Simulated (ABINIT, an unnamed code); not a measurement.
# A GW chain in ABINIT: Ca2FeH6 (Fm-3m), part 2 of 3

Aim: the G0W0 gap of Ca2FeH6 (Fm-3m) on LDA, step by step.

ABINIT 10.8.3.22 (patched build); LDA and many-body steps on it, plane waves. Known limits of the many-body steps: not at the basis limit; no spin polarisation; d states lean on the start; coarse k mesh.

So far. Step 2 (Ground state): The gap is indirect, with the least direct gap 0.007 eV higher.

## (3) Bands along the symmetry lines

Level of this step: DFT, LDA, plane waves, norm-conserving pseudopotentials (ABINIT).

Levels along a band path, at the cheap level, show where the edges lie and whether the meshes to come will hold them.

run.abi

```
acell 3*1.0 Angstrom
rprim 
  0.000000000000 3.496077550000 3.496077550000
  3.496077550000 0.000000000000 3.496077550000
  3.496077550000 3.496077550000 0.000000000000
ntypat 3
znucl 20 26 1
natom 9
typat 1 1 2 3 3 3 3 3 3
xred 
  0.250000000000 0.250000000000 0.250000000000
  0.750000000000 0.750000000000 0.750000000000
  0.000000000000 0.000000000000 0.000000000000
  0.771967350000 0.228032650000 0.228032650000
  0.228032650000 0.771967350000 0.771967350000
  0.228032650000 0.771967350000 0.228032650000
  0.771967350000 0.228032650000 0.771967350000
  0.228032650000 0.228032650000 0.771967350000
  0.771967350000 0.771967350000 0.228032650000
pp_dirpath "pseudos"
pseudos "Ca.upf, Fe.upf, H.upf"
ecut 39
iscf -2
irdden 1
kptopt 0
nkpt 26
kpt 
  0.00000000 0.00000000 0.00000000
  0.12500000 0.00000000 0.12500000
  0.25000000 0.00000000 0.25000000
  0.37500000 0.00000000 0.37500000
  0.50000000 0.00000000 0.50000000
  0.53125000 0.06250000 0.53125000
  0.56250000 0.12500000 0.56250000
  0.59375000 0.18750000 0.59375000
  0.62500000 0.25000000 0.62500000
  0.37500000 0.37500000 0.75000000
  0.28125000 0.28125000 0.56250000
  0.18750000 0.18750000 0.37500000
  0.09375000 0.09375000 0.18750000
  0.00000000 0.00000000 0.00000000
  0.12500000 0.12500000 0.12500000
  0.25000000 0.25000000 0.25000000
  0.37500000 0.37500000 0.37500000
  0.50000000 0.50000000 0.50000000
  0.50000000 0.43750000 0.56250000
  0.50000000 0.37500000 0.62500000
  0.50000000 0.31250000 0.68750000
  0.50000000 0.25000000 0.75000000
  0.50000000 0.18750000 0.68750000
  0.50000000 0.12500000 0.62500000
  0.50000000 0.06250000 0.56250000
  0.50000000 0.00000000 0.50000000
istwfk *1
nband 28
nbdbuf 2
tolwfr 1e-08
nstep 40
prtwf 0
prtvol 0
indata_prefix "in"
outdata_prefix "out"
tmpdata_prefix "tmp"
```

On the command line:

```
abinit run.abi > log
```

Numbers of over 12 decimals in the logs are rounded to 6 here.

The program printed:

```text
.Version 10.8.3.22 of ABINIT. v10.8.2 released Aug 2026.

 Symmetries : space group Fm -3 m (#225); Bravais cF (face-center cubic)
[... echo of the input left out ...]
== DATASET  1 ==================================================================
-   mpi_nproc: 1, omp_nthreads: -1 (-1 if OMP is not activated)

--- !DatasetInfo
iteration_state: {dtset: 1, }
dimensions: {natom: 9, nkpt: 26, mband: 28, nsppol: 1, nspinor: 1, nspden: 1, mpw: 6754, }
cutoff_energies: {ecut:  39.0, pawecutdg:  -1.0, }
electrons: {nelect:   4.20000000E+01, charge:   0.00000000E+00, occopt:   1.00000000E+00, tsmear:   1.00000000E-02, }

 Real(R)+Recip(G) space primitive vectors, cartesian coordinates (Bohr,Bohr^-1):
 R(1)=  0.0000000  6.6066291  6.6066291  G(1)= -0.0756816  0.0756816  0.0756816
 R(2)=  6.6066291  0.0000000  6.6066291  G(2)=  0.0756816 -0.0756816  0.0756816
 R(3)=  6.6066291  6.6066291  0.0000000  G(3)=  0.0756816  0.0756816 -0.0756816
 Unit cell volume ucvol=  5.7672632E+02 bohr^3
 Angles (23,13,12)=  6.00000000E+01  6.00000000E+01  6.00000000E+01 degrees

 getcut: wavevector=  0.0000  0.0000  0.0000  ngfft=  54  54  54
         ecut(hartree)=     39.000   => boxcut(ratio)=   2.05660

--- Pseudopotential description ------------------------------------------------
- Ca Generated using ONCVPSP code by D. R. Hamann
- 20.00000  10.00000  180309                  znucl, zion, pspdat
12 -1012 2 -1 1724                            pspcod,pspxc,lmax,lloc,mmax
     nproj     2     2     2
  pspatm : epsatm=   12.51424511
         --- l  ekb(1:nproj) -->
             0   10.026170    0.975458
             1    2.942990    0.445396
             2   -3.490458   -1.115963
 pspatm: atomic psp has been read  and splines computed

- Fe Generated using ONCVPSP code by D. R. Hamann
- 26.00000  16.00000  180309                  znucl, zion, pspdat
12 -1012 2 -1 1408                            pspcod,pspxc,lmax,lloc,mmax
     nproj     2     2     2
  pspatm : epsatm=   15.14527392
         --- l  ekb(1:nproj) -->
[...]
pspatm: atomic psp has been read  and splines computed

- H Generated using ONCVPSP code by D. R. Hamann
-  1.00000   1.00000  180309                  znucl, zion, pspdat
12 -1012 1 -1 1180                            pspcod,pspxc,lmax,lloc,mmax
     nproj     2     1     0
  pspatm : epsatm=    0.35439867
         --- l  ekb(1:nproj) -->
[...]
1   -0.275071
 pspatm: atomic psp has been read  and splines computed

--------------------------------------------------------------------------------

================================================================================
 prteigrs : about to open file out_EIG
 Non-SCF case, kpt    1 (  0.00000  0.00000  0.00000), residuals and eigenvalues=
  7.62E-09  1.94E-09  2.11E-09  5.09E-09  4.76E-09  6.69E-09  2.57E-09  4.49E-09
[...]
Non-SCF case, kpt   26 (  0.50000  0.00000  0.50000), residuals and eigenvalues=
[...]
-3.0779E-02  1.4410E-02  2.6417E-02  6.8404E-02  8.3846E-02  8.3846E-02
  1.5349E-01  1.7573E-01  1.7573E-01  2.2037E-01  2.8044E-01  2.9302E-01
[...]
--- !ResultsGS
iteration_state: {dtset: 1, }
comment   : Summary of ground state results
lattice_vectors:
- [  0.0000000,   6.6066291,   6.6066291, ]
- [  6.6066291,   0.0000000,   6.6066291, ]
- [  6.6066291,   6.6066291,   0.0000000, ]
lattice_lengths: [   9.34318,    9.34318,    9.34318, ]
lattice_angles: [ 60.000,  60.000,  60.000, ] # degrees, (23, 13, 12)
lattice_volume:   5.7672632E+02
convergence: {deltae:  0.000E+00, res2:  0.000E+00, residm:  9.995E-09, diffor:  0.000E+00, }
etotal    :  -2.06246115E+02
entropy   :   0.00000000E+00
fermie    :   1.75970476E-01
cartesian_stress_tensor: null
pressure_GPa: null
xred      :
- [  2.5000E-01,   2.5000E-01,   2.5000E-01, Ca]
- [  7.5000E-01,   7.5000E-01,   7.5000E-01, Ca]
- [  0.0000E+00,   0.0000E+00,   0.0000E+00, Fe]
- [  7.7197E-01,   2.2803E-01,   2.2803E-01,  H]
- [  2.2803E-01,   7.7197E-01,   7.7197E-01,  H]
- [  2.2803E-01,   7.7197E-01,   2.2803E-01,  H]
- [  7.7197E-01,   2.2803E-01,   7.7197E-01,  H]
- [  2.2803E-01,   2.2803E-01,   7.7197E-01,  H]
- [  7.7197E-01,   7.7197E-01,   2.2803E-01,  H]
cartesian_forces: null
force_length_stats: {min: null, max: null, mean: null, }

 Integrated electronic density in atomic spheres:
 ------------------------------------------------
 Atom  Sphere_radius  Integrated_density
[...]
================================================================================

 ----iterations are completed or convergence reached----

 Mean square residual over all n,k,spin=   61.826E-10; max=  99.954E-10
 reduced coordinates (array xred) for    9 atoms
[...]
0.228032650000      0.228032650000      0.771967350000
       0.771967350000      0.771967350000      0.228032650000

 cartesian coordinates (angstrom) at end:
[...]
length scales=  1.889726125908  1.889726125908  1.889726125908 bohr
              =  1.000000000000  1.000000000000  1.000000000000 angstroms
 prteigrs : about to open file out_EIG
 Eigenvalues (hartree) for nkpt=  26  k points:
 kpt#   1, nband= 28, wtk=  1.00000, kpt=  0.0000  0.0000  0.0000 (reduced coord)
[...]
kpt#   2, nband= 28, wtk=  1.00000, kpt=  0.1250  0.0000  0.1250 (reduced coord)
[...]
kpt#   3, nband= 28, wtk=  1.00000, kpt=  0.2500  0.0000  0.2500 (reduced coord)
[...]
kpt#  25, nband= 28, wtk=  1.00000, kpt=  0.5000  0.0625  0.5625 (reduced coord)
[...]
0.31843    0.32873    0.36594    0.36810
 kpt#  26, nband= 28, wtk=  1.00000, kpt=  0.5000  0.0000  0.5000 (reduced coord)
[...]
-0.58794   -0.57834   -0.57834   -0.57743   -0.03078    0.01441    0.02642    0.06840
   0.08385    0.08385    0.15349    0.17573    0.17573    0.22037    0.28044    0.29302
   0.32717    0.32717    0.36592    0.36711

== END DATASET(S) ==============================================================
================================================================================

 -outvars: echo values of variables after computation  --------
            nband          28
             nkpt          26
          spgroup         225
 [... the other variables as echoed above ...]

 Calculation completed.
```

Numbers from this step:

* gap: 1.206 eV
* k of the valence top: 0.5, 0.25, 0.75
* k of the conduction bottom: 0.5, 0, 0.5
* least direct gap: 1.215 eV

The gap is 1.206 eV, −0.002 eV from the run before at this level.

The electronic bands at the labelled points (eV, zero at the top of the highest filled band):

```csv
point,band 18,band 19,band 20,band 21,band 22,band 23,band 24,band 25
Γ,-2.97,-0.07,-0.07,-0.07,2.68,2.68,4.56,6.13
halfway,-2.74,-0.30,-0.04,-0.04,2.03,2.74,4.14,4.82
X,-2.51,-0.61,-0.01,-0.01,1.21,2.84,3.18,4.11
halfway,-2.40,-0.51,-0.02,-0.01,1.30,2.92,3.23,3.71
U,-2.24,-0.33,-0.05,-0.03,1.51,3.16,3.16,3.38
jump to K,-2.24,-0.33,-0.05,-0.03,1.51,3.16,3.16,3.38
halfway,-2.39,-0.18,-0.09,-0.07,2.47,2.52,4.12,4.60
Γ,-2.97,-0.07,-0.07,-0.07,2.68,2.68,4.56,6.13
halfway,-2.58,-0.17,-0.08,-0.08,2.61,2.61,4.53,4.98
L,-2.22,-0.25,-0.09,-0.09,2.59,2.59,3.47,4.17
halfway,-2.21,-0.17,-0.13,-0.05,1.90,2.73,3.62,3.66
W,-2.27,-0.17,-0.17,0.00,1.62,2.99,3.25,3.25
halfway,-2.36,-0.42,-0.05,0.00,1.38,2.99,3.26,3.47
X,-2.51,-0.61,-0.01,-0.01,1.21,2.84,3.18,4.11
```

## (4) Empty states on the mesh, 2×2×2 mesh, 68 bands

The sums over transitions need many empty states on a uniform mesh; this step solves for them.

run.abi

```
acell 3*1.0 Angstrom
rprim 
  0.000000000000 3.496077550000 3.496077550000
  3.496077550000 0.000000000000 3.496077550000
  3.496077550000 3.496077550000 0.000000000000
ntypat 3
znucl 20 26 1
natom 9
typat 1 1 2 3 3 3 3 3 3
xred 
  0.250000000000 0.250000000000 0.250000000000
  0.750000000000 0.750000000000 0.750000000000
  0.000000000000 0.000000000000 0.000000000000
  0.771967350000 0.228032650000 0.228032650000
  0.228032650000 0.771967350000 0.771967350000
  0.228032650000 0.771967350000 0.228032650000
  0.771967350000 0.228032650000 0.771967350000
  0.228032650000 0.228032650000 0.771967350000
  0.771967350000 0.771967350000 0.228032650000
pp_dirpath "pseudos"
pseudos "Ca.upf, Fe.upf, H.upf"
ecut 39
ngkpt 2 2 2
nshiftk 1
shiftk 0 0 0
kptopt 1
chksymbreak 0
iscf -2
irdden 1
istwfk *1
nband 68
nbdbuf 6
tolwfr 1e-09
nstep 60
prtvol 0
indata_prefix "in"
outdata_prefix "out"
tmpdata_prefix "tmp"
```

On the command line:

```
abinit run.abi > log
```

The program printed:

```text
.Version 10.8.3.22 of ABINIT. v10.8.2 released Aug 2026.

 Symmetries : space group Fm -3 m (#225); Bravais cF (face-center cubic)
[... echo of the input left out ...]
== DATASET  1 ==================================================================
-   mpi_nproc: 1, omp_nthreads: -1 (-1 if OMP is not activated)

--- !DatasetInfo
iteration_state: {dtset: 1, }
dimensions: {natom: 9, nkpt: 3, mband: 68, nsppol: 1, nspinor: 1, nspden: 1, mpw: 6754, }
cutoff_energies: {ecut:  39.0, pawecutdg:  -1.0, }
electrons: {nelect:   4.20000000E+01, charge:   0.00000000E+00, occopt:   1.00000000E+00, tsmear:   1.00000000E-02, }

 Real(R)+Recip(G) space primitive vectors, cartesian coordinates (Bohr,Bohr^-1):
 R(1)=  0.0000000  6.6066291  6.6066291  G(1)= -0.0756816  0.0756816  0.0756816
 R(2)=  6.6066291  0.0000000  6.6066291  G(2)=  0.0756816 -0.0756816  0.0756816
 R(3)=  6.6066291  6.6066291  0.0000000  G(3)=  0.0756816  0.0756816 -0.0756816
 Unit cell volume ucvol=  5.7672632E+02 bohr^3
 Angles (23,13,12)=  6.00000000E+01  6.00000000E+01  6.00000000E+01 degrees

 getcut: wavevector=  0.0000  0.0000  0.0000  ngfft=  54  54  54
         ecut(hartree)=     39.000   => boxcut(ratio)=   2.05660

--- Pseudopotential description ------------------------------------------------
- Ca Generated using ONCVPSP code by D. R. Hamann
- 20.00000  10.00000  180309                  znucl, zion, pspdat
12 -1012 2 -1 1724                            pspcod,pspxc,lmax,lloc,mmax
     nproj     2     2     2
  pspatm : epsatm=   12.51424511
         --- l  ekb(1:nproj) -->
             0   10.026170    0.975458
             1    2.942990    0.445396
             2   -3.490458   -1.115963
 pspatm: atomic psp has been read  and splines computed

- Fe Generated using ONCVPSP code by D. R. Hamann
- 26.00000  16.00000  180309                  znucl, zion, pspdat
12 -1012 2 -1 1408                            pspcod,pspxc,lmax,lloc,mmax
     nproj     2     2     2
  pspatm : epsatm=   15.14527392
         --- l  ekb(1:nproj) -->
[...]
pspatm: atomic psp has been read  and splines computed

- H Generated using ONCVPSP code by D. R. Hamann
-  1.00000   1.00000  180309                  znucl, zion, pspdat
12 -1012 1 -1 1180                            pspcod,pspxc,lmax,lloc,mmax
     nproj     2     1     0
  pspatm : epsatm=    0.35439867
         --- l  ekb(1:nproj) -->
[...]
1   -0.275071
 pspatm: atomic psp has been read  and splines computed

--------------------------------------------------------------------------------

================================================================================
 prteigrs : about to open file out_EIG
 Non-SCF case, kpt    1 (  0.00000  0.00000  0.00000), residuals and eigenvalues=
  7.03E-10  2.86E-10  5.28E-10  4.56E-10  7.24E-10  2.20E-10  1.57E-10  3.34E-10
[...]
4.41E-10  7.66E-10  2.21E-10  3.90E-10  4.67E-10  2.76E-10  7.86E-10  2.63E-10
[...]
4.96E-10  4.33E-06  6.59E-10  3.43E-05
 -2.9425E+00 -1.7108E+00 -1.7108E+00 -1.7108E+00 -1.2716E+00 -1.2691E+00
 -5.8631E-01 -5.8631E-01 -5.8631E-01 -5.7921E-01 -5.7921E-01 -5.7921E-01
 -1.0154E-01  5.0706E-02  5.0706E-02  6.6866E-02  6.6866E-02  6.6866E-02
[...]
1.0419E+00  1.0419E+00  1.0419E+00  1.0664E+00  1.0664E+00  1.0664E+00
  1.1302E+00  1.1302E+00  1.1302E+00  1.1623E+00  1.1623E+00  1.1624E+00
  1.1799E+00  1.1813E+00
 prteigrs : prtvol=0 or 1, do not print more k-points.

--- !ResultsGS
iteration_state: {dtset: 1, }
comment   : Summary of ground state results
lattice_vectors:
- [  0.0000000,   6.6066291,   6.6066291, ]
- [  6.6066291,   0.0000000,   6.6066291, ]
- [  6.6066291,   6.6066291,   0.0000000, ]
lattice_lengths: [   9.34318,    9.34318,    9.34318, ]
lattice_angles: [ 60.000,  60.000,  60.000, ] # degrees, (23, 13, 12)
lattice_volume:   5.7672632E+02
convergence: {deltae:  0.000E+00, res2:  0.000E+00, residm:  9.833E-10, diffor:  0.000E+00, }
etotal    :  -2.06246115E+02
entropy   :   0.00000000E+00
fermie    :   1.75970476E-01
cartesian_stress_tensor: null
pressure_GPa: null
xred      :
- [  2.5000E-01,   2.5000E-01,   2.5000E-01, Ca]
- [  7.5000E-01,   7.5000E-01,   7.5000E-01, Ca]
- [  0.0000E+00,   0.0000E+00,   0.0000E+00, Fe]
- [  7.7197E-01,   2.2803E-01,   2.2803E-01,  H]
- [  2.2803E-01,   7.7197E-01,   7.7197E-01,  H]
- [  2.2803E-01,   7.7197E-01,   2.2803E-01,  H]
- [  7.7197E-01,   2.2803E-01,   7.7197E-01,  H]
- [  2.2803E-01,   2.2803E-01,   7.7197E-01,  H]
- [  7.7197E-01,   7.7197E-01,   2.2803E-01,  H]
cartesian_forces: null
force_length_stats: {min: null, max: null, mean: null, }

 Integrated electronic density in atomic spheres:
 ------------------------------------------------
 Atom  Sphere_radius  Integrated_density
[...]
================================================================================

 ----iterations are completed or convergence reached----

 Mean square residual over all n,k,spin=   47.112E-11; max=  98.326E-11
 reduced coordinates (array xred) for    9 atoms
[...]
0.228032650000      0.228032650000      0.771967350000
       0.771967350000      0.771967350000      0.228032650000

 cartesian coordinates (angstrom) at end:
    1      1.748039     1.748039     1.748039
    2      5.244116     5.244116     5.244116
[...]
9      3.496078     3.496078     5.397715
 length scales=  1.889726125908  1.889726125908  1.889726125908 bohr
              =  1.000000000000  1.000000000000  1.000000000000 angstroms
 prteigrs : about to open file out_EIG
 Eigenvalues (hartree) for nkpt=   3  k points:
 kpt#   1, nband= 68, wtk=  0.12500, kpt=  0.0000  0.0000  0.0000 (reduced coord)
[...]
0.95939    0.95939    0.95939    1.03954    1.03954    1.03954    1.04185    1.04185
   1.04185    1.06638    1.06638    1.06638    1.13024    1.13024    1.13024    1.16235
   1.16235    1.16236    1.17989    1.18135
 prteigrs : prtvol=0 or 1, do not print more k-points.

== END DATASET(S) ==============================================================
================================================================================

 -outvars: echo values of variables after computation  --------
            nband          68
             nkpt           3
          spgroup         225
 [... the other variables as echoed above ...]

 Calculation completed.
```

Numbers from this step:

- gap: 1.215 eV
- k of the valence top: 0.5, 0.5, 0
- k of the conduction bottom: 0.5, 0.5, 0
- least direct gap: 1.215 eV
- k points computed: 3
- lowest point of the top converged band, above the valence top: 25.97 eV

On this mesh the gap is 1.215 eV.

## (5) Screening, 2×2×2 mesh, 62 bands, screening to 98 eV

The RPA dielectric matrix is built and inverted for each q.

This step: RPA screening on LDA, plane waves, norm-conserving pseudopotentials.

Changes to run.abi since step 4:

```diff
@@ -27,10 +27,11 @@
 chksymbreak 0
-iscf -2
-irdden 1
 istwfk *1
-nband 68
-nbdbuf 6
-tolwfr 1e-09
-nstep 60
-prtvol 0
+occopt 1
+irdwfk 1
+optdriver 3
+nband 62
+ecuteps 3.6
+inclvkb 2
+awtr 1
+symchi 1
 indata_prefix "in"
```

On the command line:

```
abinit run.abi > log
```

The program printed:

```text
.Version 10.8.3.22 of ABINIT. v10.8.2 released Aug 2026.

 Symmetries : space group Fm -3 m (#225); Bravais cF (face-center cubic)
[... echo of the input left out ...]
== DATASET  1 ==================================================================
-   mpi_nproc: 1, omp_nthreads: -1 (-1 if OMP is not activated)

--- !DatasetInfo
iteration_state: {dtset: 1, }
dimensions: {natom: 9, nkpt: 3, mband: 62, nsppol: 1, nspinor: 1, nspden: 1, mpw: 6754, }
cutoff_energies: {ecut:  39.0, pawecutdg:  -1.0, }
electrons: {nelect:   4.20000000E+01, charge:   0.00000000E+00, occopt:   1.00000000E+00, tsmear:   1.00000000E-02, }

 SCREENING: Calculation of the susceptibility and dielectric matrices

 Based on a program developped by R.W. Godby, V. Olevano, G. Onida, and L. Reining.
 Incorporated in ABINIT by V. Olevano, G.-M. Rignanese, and M. Torrent.
.Using double precision arithmetic ; gwpc =  8

[... cell and pseudopotentials left out ...]
--------------------------------------------------------------------------------

 ==== K-mesh for the wavefunctions ====
 Number of points in the irreducible wedge :     3
[... list of points left out ...]
 Together with 48 symmetry operations and time-reversal symmetry
 yields     8 points in the full Brillouin Zone.

 ==== Q-mesh for the screening function ====
 Number of points in the irreducible wedge :     3
[... list of points left out ...]
 Together with 48 symmetry operations and time-reversal symmetry
 yields     8 points in the full Brillouin Zone.

 setmesh: FFT mesh size selected  =    36x   36x   36
          total number of points  =        46656

 vcoul_init : cutoff-mode = AUXILIARY_FUNCTION
 q-points for optical limit:   1
     1)      0.000010    0.000020    0.000030

- screening: taking advantage of time-reversal symmetry
- Maximum band index for partially occupied states nbvw = 21
- Remaining bands to be divided among processors   nbcw = 41
- Number of bands treated by each node ~41

 Number of electrons calculated from density =   42.0000; Expected =   42.0000
 average of density, n =  0.072825
 r_s =    1.4855
 omega_plasma =   26.0313 [eV]

 calculating chi0 at frequencies [eV] :
  1    0.000000E+00    0.000000E+00
  2    0.000000E+00    2.603127E+01

--------------------------------------------------------------------------------
  q-point number  1        q = ( 0.000000, 0.000000, 0.000000) [r.l.u.]
--------------------------------------------------------------------------------
[... chi0 elements left out ...]
 For q-point:  0.000010 0.000020 0.000030
  dielectric constant =   5.0536
  dielectric constant without local fields =   5.9056

  Average fulfillment of the sum rule on Im[epsilon] for q-point    1 :     39.14  [%]
[... wings left out ...]
  q-point number  2        q = ( 0.500000, 0.000000, 0.000000) [r.l.u.]
--------------------------------------------------------------------------------
[... chi0 elements left out ...]
  Average fulfillment of the sum rule on Im[epsilon] for q-point    2 :     47.12  [%]

 [... 1 further q-points ...]
```

This step gave:

```yaml
eps_infinity_with_local_fields_on_this_mesh_along_the_program_s_q_direction: 5.054
the_same_without_local_fields: 5.906
plasma_frequency: 26.03 eV
plane_waves_in_the_screening_matrix: 169
```

Local fields lower ε∞ by 14 %. On a Γ-centred mesh this coarse the value itself is usually too large, while a short band sum pulls it down.

(Part 2 of 3 ends here.)

[Paths, hosts, dates, memory and timing lines, banners, echoed tables and standing remarks are left out of the program output.]

[Logs are printed without paths, hosts, clocks, repeated set-up lines and the standing remarks that a program may print on its own settings, such as how far it seeks lower states.]

[Runs of the session that timed out or met a known fault of the program may be left out.]

[Hosts, paths, dates, database ids (printed as entryN), source tags and the programs' standing remarks are cut or masked in the printed files.]

[G0W0 gaps are taken among the corrected bands and points alone; a level outside them can change the order at an edge.]

[Where the unnamed code stands beside ABINIT at settings called matched, ABINIT's density can come from a denser mesh and the files from another edition; pairs whose starting gaps differed by over 0.03 eV were left out, so agreement reads better than it is.]
